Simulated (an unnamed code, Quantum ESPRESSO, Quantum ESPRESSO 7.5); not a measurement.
**Work function of Pd(100), 7 layers**

How much energy does it take to lift an electron out of Pd(100), 7 layers, and how far do the settings matter?

Program: Quantum ESPRESSO 7.5. Level of theory: plane-wave DFT, PBE, GBRV ultrasoft pseudopotentials (cross-check by the unnamed code with PAW datasets). Results are calculated unless marked as measured.

The experiments to compare with:

“Anisotropic work function of elemental crystals” (2019, arxiv:1902.07811) quotes from earlier work for Pd (clean (100) face): work function (clean (100) face) 5.48 eV.

### 1. The starting structure

The cell holds 7 atoms: 7 Pd. Cell: a = 2.751 Å, b = 2.751 Å, c = 27.670 Å, α = 90.0°, β = 90.0°, γ = 90.0°. It derives from Pd. Vacuum lies along c.

### 2. Relaxation with pw.x

The free layers are relaxed; atoms flagged 0 0 0 stay at their bulk places.

Contents of relax.in:

```
&control
  prefix = 'relax'
  outdir = './out'
  pseudo_dir = './pseudo'
  nstep = 40
  forc_conv_thr = 0.001
  calculation = 'relax'
/
&system
  ibrav = 0
  nat = 7
  ntyp = 1
  ecutwfc = 40
  ecutrho = 200
  occupations = 'smearing'
  smearing = 'mv'
  degauss = 0.02
/
&electrons
  conv_thr = 1e-07
  mixing_beta = 0.4
  electron_maxstep = 120
  mixing_mode = 'local-TF'
/
&ions
/
ATOMIC_SPECIES
  Pd  106.4200  pd_pbe_v1.4.uspp.F.UPF
CELL_PARAMETERS angstrom
  2.75064537881567 0.00000000000000 0.00000000000000
  0.00000000000000 2.75064537881567 0.00000000000000
  0.00000000000000 0.00000000000000 27.67000000000000
ATOMIC_POSITIONS crystal
  Pd  0.000000000000 0.000000000000 0.289121792555
  Pd  0.500000000000 0.500000000000 0.359414528370
  Pd  0.000000000000 0.000000000000 0.429707264185 0 0 0
  Pd  0.500000000000 0.500000000000 0.500000000000 0 0 0
  Pd  0.000000000000 0.000000000000 0.570292735815 0 0 0
  Pd  0.500000000000 0.500000000000 0.640585471630
  Pd  0.000000000000 0.000000000000 0.710878207445
K_POINTS automatic
  10 10 1 0 0 0
```

Started as:

```
OMP_NUM_THREADS=1 mpirun -n 8 pw.x -nk 4 -in relax.in > relax.out
```

Log:

```text
Program PWSCF v.7.5 starts
[citation notice left out]

     Parallel version (MPI & OpenMP), running on       8 processor cores
     Number of MPI processes:                 8
     Threads/MPI process:                     1

     MPI processes distributed on     1 nodes
[...]
Current dimensions of program PWSCF are:
     Max number of different atomic species (ntypx) = 10
     Max number of k-points (npk) =  40000
     Max angular momentum in pseudopotentials (lmaxx) =  4
     Message from routine setup:
     using ibrav=0 with symmetry is DISCOURAGED, use correct ibrav instead

     K-points division:     npool     =       4
     R & G space division:  proc/nbgrp/npool/nimage =       2
     Subspace diagonalization in iterative solution of the eigenvalue problem:
     a serial algorithm will be used

     Parallelization info
     --------------------
     sticks:   dense  smooth     PW     G-vecs:    dense   smooth      PW
     Min         214     174     54                33749    24205    4398
     Max         215     175     55                33762    24210    4421
     Sum         429     349    109                67511    48415    8819

     Using Slab Decomposition

     bravais-lattice index     =            0
     lattice parameter (alat)  =       5.1980  a.u.
     unit-cell volume          =    1412.7814 (a.u.)^3
     number of atoms/cell      =            7
     number of atomic types    =            1
     number of electrons       =       112.00
     number of Kohn-Sham states=           67
     kinetic-energy cutoff     =      40.0000  Ry
     charge density cutoff     =     200.0000  Ry
     scf convergence threshold =      1.0E-07
     mixing beta               =       0.4000
     number of iterations used =            8  local-TF  mixing
     energy convergence thresh.=      1.0E-04
     force convergence thresh. =      1.0E-03
     Exchange-correlation=  SLA  PW   PBX  PBC
                           (   1   4   3   4   0   0   0)
     nstep                     =           40

     celldm(1)=   5.197966  celldm(2)=   0.000000  celldm(3)=   0.000000
     celldm(4)=   0.000000  celldm(5)=   0.000000  celldm(6)=   0.000000

     crystal axes: (cart. coord. in units of alat)
               a(1) = (   1.000000   0.000000   0.000000 )
               a(2) = (   0.000000   1.000000   0.000000 )
               a(3) = (   0.000000   0.000000  10.059457 )

     reciprocal axes: (cart. coord. in units 2 pi/alat)
               b(1) = (  1.000000  0.000000  0.000000 )
               b(2) = (  0.000000  1.000000  0.000000 )
               b(3) = (  0.000000  0.000000  0.099409 )

     PseudoPot. # 1 for Pd read from file:
     ./pseudo/pd_pbe_v1.4.uspp.F.UPF
     Pseudo is Ultrasoft + core correction, Zval = 16.0
     Generated by new atomic code, or converted to UPF format
     Using radial grid of  887 points,  6 beta functions with:
                l(1) =   0
                l(2) =   0
                l(3) =   1
                l(4) =   1
                l(5) =   2
                l(6) =   2
     Q(r) pseudized with  8 coefficients,  rinner =    1.130   1.130   1.130
                                                       1.130   1.130

     atomic species   valence    mass     pseudopotential
     Pd               16.00   106.42000     Pd( 1.00)

     16 Sym. Ops., with inversion, found

   Cartesian axes

     site n.     atom                  positions (alat units)
         1        Pd     tau(   1) = (   0.0000000   0.0000000   2.9084084  )
         2        Pd     tau(   2) = (   0.5000000   0.5000000   3.6155151  )
         3        Pd     tau(   3) = (   0.0000000   0.0000000   4.3226219  )
         4        Pd     tau(   4) = (   0.5000000   0.5000000   5.0297287  )
         5        Pd     tau(   5) = (   0.0000000   0.0000000   5.7368355  )
         6        Pd     tau(   6) = (   0.5000000   0.5000000   6.4439423  )
         7        Pd     tau(   7) = (   0.0000000   0.0000000   7.1510490  )

     number of k points=    21  Marzari-Vanderbilt smearing, width (Ry)=  0.0200
                       cart. coord. in units 2pi/alat
        k(    1) = (   0.0000000   0.0000000   0.0000000), wk =   0.0200000
        k(    2) = (   0.0000000   0.1000000   0.0000000), wk =   0.0800000
        k(    3) = (   0.0000000   0.2000000   0.0000000), wk =   0.0800000
        k(    4) = (   0.0000000   0.3000000   0.0000000), wk =   0.0800000
        k(    5) = (   0.0000000   0.4000000   0.0000000), wk =   0.0800000
        k(    6) = (   0.0000000  -0.5000000   0.0000000), wk =   0.0400000
        k(    7) = (   0.1000000   0.1000000   0.0000000), wk =   0.0800000
        k(    8) = (   0.1000000   0.2000000   0.0000000), wk =   0.1600000
        k(    9) = (   0.1000000   0.3000000   0.0000000), wk =   0.1600000
        k(   10) = (   0.1000000   0.4000000   0.0000000), wk =   0.1600000
[...]
k(   21) = (  -0.5000000  -0.5000000   0.0000000), wk =   0.0200000

     Dense  grid:    67511 G-vectors     FFT dimensions: (  24,  24, 240)

     Smooth grid:    48415 G-vectors     FFT dimensions: (  24,  24, 216)

     Estimated max dynamical RAM per process >      73.93 MB

     Estimated total dynamical RAM >     542.01 MB

     Initial potential from superposition of free atoms

     starting charge     108.5000, renormalised to     112.0000

     negative rho (up, down):  5.430E-01 0.000E+00
     Starting wfcs are   84 randomized atomic wfcs

     total cpu time spent up to now is        1.2 secs

     per-process dynamical memory:    55.2 Mb

     Self-consistent Calculation

     iteration #  1     ecut=    40.00 Ry     beta= 0.40
     Davidson diagonalization with overlap
     ethr =  1.00E-02,  avg # of iterations =  7.2

     negative rho (up, down):  5.415E-01 0.000E+00

     total cpu time spent up to now is        5.1 secs

     total energy              =   -1390.47695576 Ry
     estimated scf accuracy    <      27.15238139 Ry

     iteration #  2     ecut=    40.00 Ry     beta= 0.40
[...]
negative rho (up, down):  5.338E-01 0.000E+00

[...]
total energy              =   -1390.73928335 Ry
     estimated scf accuracy    <       2.29709331 Ry

     iteration #  3     ecut=    40.00 Ry     beta= 0.40
[...]
negative rho (up, down):  5.390E-01 0.000E+00

[...]
total energy              =   -1390.75877517 Ry
     estimated scf accuracy    <       1.09545414 Ry

     iteration #  4     ecut=    40.00 Ry     beta= 0.40
[...]
Pd               0.0000000000        0.0000000000        0.5702927358    0   0   0
Pd               0.5000000000        0.5000000000        0.6407677666
Pd               0.0000000000        0.0000000000        0.7112391505

[...]
NEW-OLD atomic charge density approx. for the potential

     negative rho (up, down):  5.499E-01 0.000E+00

     total cpu time spent up to now is       66.0 secs

     per-process dynamical memory:    85.4 Mb

     Self-consistent Calculation

     iteration #  1     ecut=    40.00 Ry     beta= 0.40
     Davidson diagonalization with overlap
     ethr =  1.00E-06,  avg # of iterations =  4.1

     negative rho (up, down):  5.499E-01 0.000E+00

     total cpu time spent up to now is       70.1 secs

     total energy              =   -1390.80466439 Ry
     estimated scf accuracy    <       0.02651002 Ry

[...]
iteration # 11     ecut=    40.00 Ry     beta= 0.40
[...]
negative rho (up, down):  5.499E-01 0.000E+00

[...]
End of self-consistent calculation

[...]
the Fermi energy is     6.6640 ev

!    total energy              =   -1390.80524334 Ry
     estimated scf accuracy    <          1.6E-09 Ry
     smearing contrib. (-TS)   =       0.00064541 Ry
     internal energy E=F+TS    =   -1390.80588875 Ry

     The total energy is F=E-TS. E is the sum of the following terms:
     one-electron contribution =  -13552.26789300 Ry
     hartree contribution      =    6823.88792907 Ry
     xc contribution           =    -219.46578531 Ry
     ewald contribution        =    5557.03986049 Ry

     convergence has been achieved in  11 iterations

     negative rho (up, down):  5.499E-01 0.000E+00

     Forces acting on atoms (cartesian axes, Ry/au):

     atom    1 type  1   force =     0.00000000    0.00000000   -0.00791076
     atom    2 type  1   force =     0.00000000    0.00000000   -0.00443810
     atom    3 type  1   force =     0.00000000    0.00000000   -0.00291299
     atom    4 type  1   force =     0.00000000    0.00000000    0.00000000
     atom    5 type  1   force =     0.00000000    0.00000000    0.00291299
     atom    6 type  1   force =     0.00000000    0.00000000    0.00443810
     atom    7 type  1   force =     0.00000000    0.00000000    0.00791076

     Total force =     0.012828     Total SCF correction =     0.000052
     Energy error            =      2.1E-04 Ry
     Gradient error          =      7.9E-03 Ry/Bohr

     number of scf cycles    =   3
     number of bfgs steps    =   2

     energy             old  =   -1390.8050366382 Ry
     energy             new  =   -1390.8052433395 Ry

     CASE: energy            _new < energy            _old

     new trust radius        =       0.0148289822 bohr
     new conv_thr            =       0.0000000021 Ry

ATOMIC_POSITIONS (crystal)
Pd               0.0000000000        0.0000000000        0.2884772514
Pd               0.5000000000        0.5000000000        0.3590783082
Pd               0.0000000000        0.0000000000        0.4297072642    0   0   0
Pd               0.5000000000        0.5000000000        0.5000000000    0   0   0
Pd               0.0000000000        0.0000000000        0.5702927358    0   0   0
Pd               0.5000000000        0.5000000000        0.6409216918
Pd               0.0000000000        0.0000000000        0.7115227486

[...]
NEW-OLD atomic charge density approx. for the potential

     negative rho (up, down):  5.488E-01 0.000E+00

     total cpu time spent up to now is       91.9 secs

     per-process dynamical memory:    85.4 Mb

[...]
!    total energy              =   -1390.80553637 Ry
[...]
Total force =     0.011750     Total SCF correction =     0.000084
[...]
number of bfgs steps    =   3
[...]
energy             new  =   -1390.8055363713 Ry
[...]
new trust radius        =       0.0222434734 bohr
[...]
!    total energy              =   -1390.80593247 Ry
[...]
Total force =     0.010186     Total SCF correction =     0.000147
[...]
number of bfgs steps    =   4
[...]
energy             new  =   -1390.8059324650 Ry
[...]
new trust radius        =       0.0333652101 bohr
[...]
Self-consistent Calculation

     iteration #  1     ecut=    40.00 Ry     beta= 0.40
     Davidson diagonalization with overlap
     ethr =  1.00E-06,  avg # of iterations =  7.2

     negative rho (up, down):  5.505E-01 0.000E+00

     total cpu time spent up to now is      162.0 secs

     total energy              =   -1390.79928869 Ry
     estimated scf accuracy    <       0.33847264 Ry

[...]
iteration # 12     ecut=    40.00 Ry     beta= 0.40
[...]
negative rho (up, down):  5.503E-01 0.000E+00

[...]
End of self-consistent calculation

          k = 0.0000 0.0000 0.0000 (  6081 PWs)   bands (ev):

   -43.4046 -43.3316 -43.2225 -43.1827 -43.1827 -43.1473 -43.1473 -43.1455
   -43.0850 -43.0850 -43.0718 -43.0535 -43.0535 -43.0417 -43.0417 -42.6526
   -42.6526 -42.6526 -42.6526 -42.5525 -42.5524  -0.2742   0.4023   1.2375
     1.3786   1.6432   1.6549   1.9519   2.1493   2.1755   2.3275   2.7586
     3.2164   3.5459   3.7236   3.9301   3.9301   4.3012   4.3012   4.8015
     4.8015   4.8843   4.8894   5.1791   5.3145   5.4016   5.4016   5.4878
     5.6891   5.8549   5.9221   6.0533   6.0533   6.1574   6.4083   6.5565
     6.5565   6.6101   6.6388   6.8399   6.8399   7.2976   8.6146   9.5077
    11.4293  11.9397  12.8137

          k = 0.0000 0.1000 0.0000 (  6065 PWs)   bands (ev):

   -43.3965 -43.3329 -43.2403 -43.1977 -43.1779 -43.1642 -43.1475 -43.1442
   -43.0969 -43.0869 -43.0836 -43.0647 -43.0553 -43.0528 -43.0424 -42.6729
   -42.6729 -42.6512 -42.6512 -42.5506 -42.5506  -0.0394   0.6139   1.4154
     1.5221   1.7914   1.7984   2.0971   2.2958   2.2978   2.4905   2.8755
     3.2907   3.5871   3.8235   3.9055   3.9871   4.2022   4.3035   4.3320
     4.7069   4.7235   5.1259   5.1530   5.2125   5.2579   5.3510   5.4265
     5.6375   5.7288   5.7599   5.9409   5.9511   6.1806   6.2681   6.3260
     6.5091   6.5191   6.6638   6.7016   6.8342   7.9613   9.2551  10.2723
    11.6367  12.1762  13.0237

          k = 0.0000 0.2000 0.0000 (  6053 PWs)   bands (ev):

   -43.3767 -43.3445 -43.2866 -43.2419 -43.1986 -43.1646 -43.1604 -43.1394
   -43.1361 -43.1261 -43.0911 -43.0805 -43.0692 -43.0511 -43.0446 -42.7252
   -42.7252 -42.6475 -42.6475 -42.5463 -42.5463   0.5981   1.1238   1.7059
     1.8093   1.9770   2.2775   2.4305   2.4438   2.6368   3.0920   3.4627
     3.6113   3.6582   3.9858   4.0275   4.0323   4.1072   4.1272   4.2202
     4.2692   4.5272   4.6787   4.8601   4.9917   5.1469   5.2345   5.2822
     5.4706   5.4913   5.6305   5.6761   5.6833   6.0437   6.1535   6.2942
     6.3830   6.6112   6.7150   6.7426   7.4994   9.0188  10.4551  11.6744
    12.2563  12.9277  13.6431

          k = 0.0000 0.3000 0.0000 (  6026 PWs)   bands (ev):

   -43.3772 -43.3762 -43.3222 -43.3062 -43.2290 -43.2157 -43.1792 -43.1456
   -43.1424 -43.1257 -43.1037 -43.0930 -43.0792 -43.0495 -43.0473 -42.7880
   -42.7880 -42.6430 -42.6430 -42.5415 -42.5415   1.3796   1.5201   1.7485
     1.9946   2.1235   2.5340   2.5561   2.9404   3.2147   3.5443   3.5549
     3.8524   3.9791   4.1162   4.1350   4.1358   4.2139   4.2644   4.3468
     4.3943   4.4183   4.5227   4.5335   4.8830   4.9703   5.0221   5.0981
     5.3317   5.4943   5.8389   5.9220   5.9253   6.0731   6.1491   6.4669
     6.4730   6.6456   6.6560   6.8693   8.3867  10.0828  11.6686  12.9726
    13.2468  13.8409  14.1135

          k = 0.0000 0.4000 0.0000 (  6000 PWs)   bands (ev):

   -43.4166 -43.4102 -43.3609 -43.3338 -43.2800
[key lines of the parts left out:]
total energy              =   -1390.80642413 Ry
the Fermi energy is     6.6595 ev
convergence has been achieved in  12 iterations
```

It took 4.8 min on 8 MPI ranks of Arm Neoverse V2, shared host; peak memory 0.92 GiB; 39 min of CPU time.

Relaxation path:

| step | energy less that of the first step (eV) | largest force (eV/Å) |
| --- | --- | --- |
| 1 | 0.0000 | 0.2311 |
| 2 | -0.0027 | 0.2183 |
| 3 | -0.0055 | 0.2034 |
| 4 | -0.0095 | 0.1829 |
| 5 | -0.0149 | 0.1542 |
| 6 | -0.0216 | 0.1128 |
| 7 | -0.0284 | 0.0621 |
| 8 | -0.0319 | 0.0253 |
| 9 | -0.0319 | 0.0174 |

The atoms that moved most (Å):

| atom | dx | dy | dz | length |
| --- | --- | --- | --- | --- |
| Pd1 | 0.000 | 0.000 | -0.110 | 0.110 |
| Pd7 | 0.000 | 0.000 | 0.110 | 0.110 |
| Pd2 | 0.000 | 0.000 | -0.066 | 0.066 |
| Pd6 | 0.000 | 0.000 | 0.066 | 0.066 |

The relaxed structure:

```cif
data_structure
_symmetry_space_group_name_H-M 'P 1'
_symmetry_Int_Tables_number 1
_cell_length_a 2.7506
_cell_length_b 2.7506
_cell_length_c 27.6700
_cell_angle_alpha 90.000
_cell_angle_beta 90.000
_cell_angle_gamma 90.000
_cell_volume 209.35
loop_
_atom_site_label
_atom_site_type_symbol
_atom_site_fract_x
_atom_site_fract_y
_atom_site_fract_z
_atom_site_occupancy
Pd1 Pd 0.00000 0.00000 0.28514 1
Pd2 Pd 0.50000 0.50000 0.35704 1
Pd3 Pd 0.00000 0.00000 0.42971 1
Pd4 Pd 0.50000 0.50000 0.50000 1
Pd5 Pd 0.00000 0.00000 0.57029 1
Pd6 Pd 0.50000 0.50000 0.64296 1
Pd7 Pd 0.00000 0.00000 0.71486 1
```

The relaxation lowers the energy by 5 meV an atom. On the free atoms the largest force ends at 0.017 eV/Å.

This step gave:

* free energy: -18922.8958 eV
* Fermi energy: 6.641 eV

The program's own clock; routines nest. Time by routine:

| routine | wall time (s) | calls |
| --- | --- | --- |
| PWSCF | 290 | 1 |
| electrons | 285.4 | 9 |
| c_bands | 233.2 | 111 |
| cegterg | 195.9 | 666 |
| h_psi | 122.3 | 2403 |
| fftw | 105.6 | 243548 |
| vloc_psi | 94.61 | 2403 |
| sum_band | 32.94 | 111 |
| calbec | 21.63 | 3285 |
| mix_rho | 14.07 | 111 |
| h_psi:calbec | 13.68 | 2403 |
| add_vuspsi | 13.6 | 2403 |
| s_psi | 13.57 | 2403 |
| cdiaghg | 9.19 | 2349 |

(Continued in part 2 of 6.)

[Logs are printed without paths, hosts, clocks, repeated set-up lines and the standing remarks that a program may print on its own settings, such as how far it seeks lower states.]

[Hosts, paths, dates, database ids (printed as entryN), source tags and the programs' standing remarks are cut or masked in the printed files.]

[Maps of the electrostatic potential energy from the unnamed code leave out the sawtooth potential of an applied field or a dipole correction, so their vacuum need not be flat; planar profiles and work functions include it.]
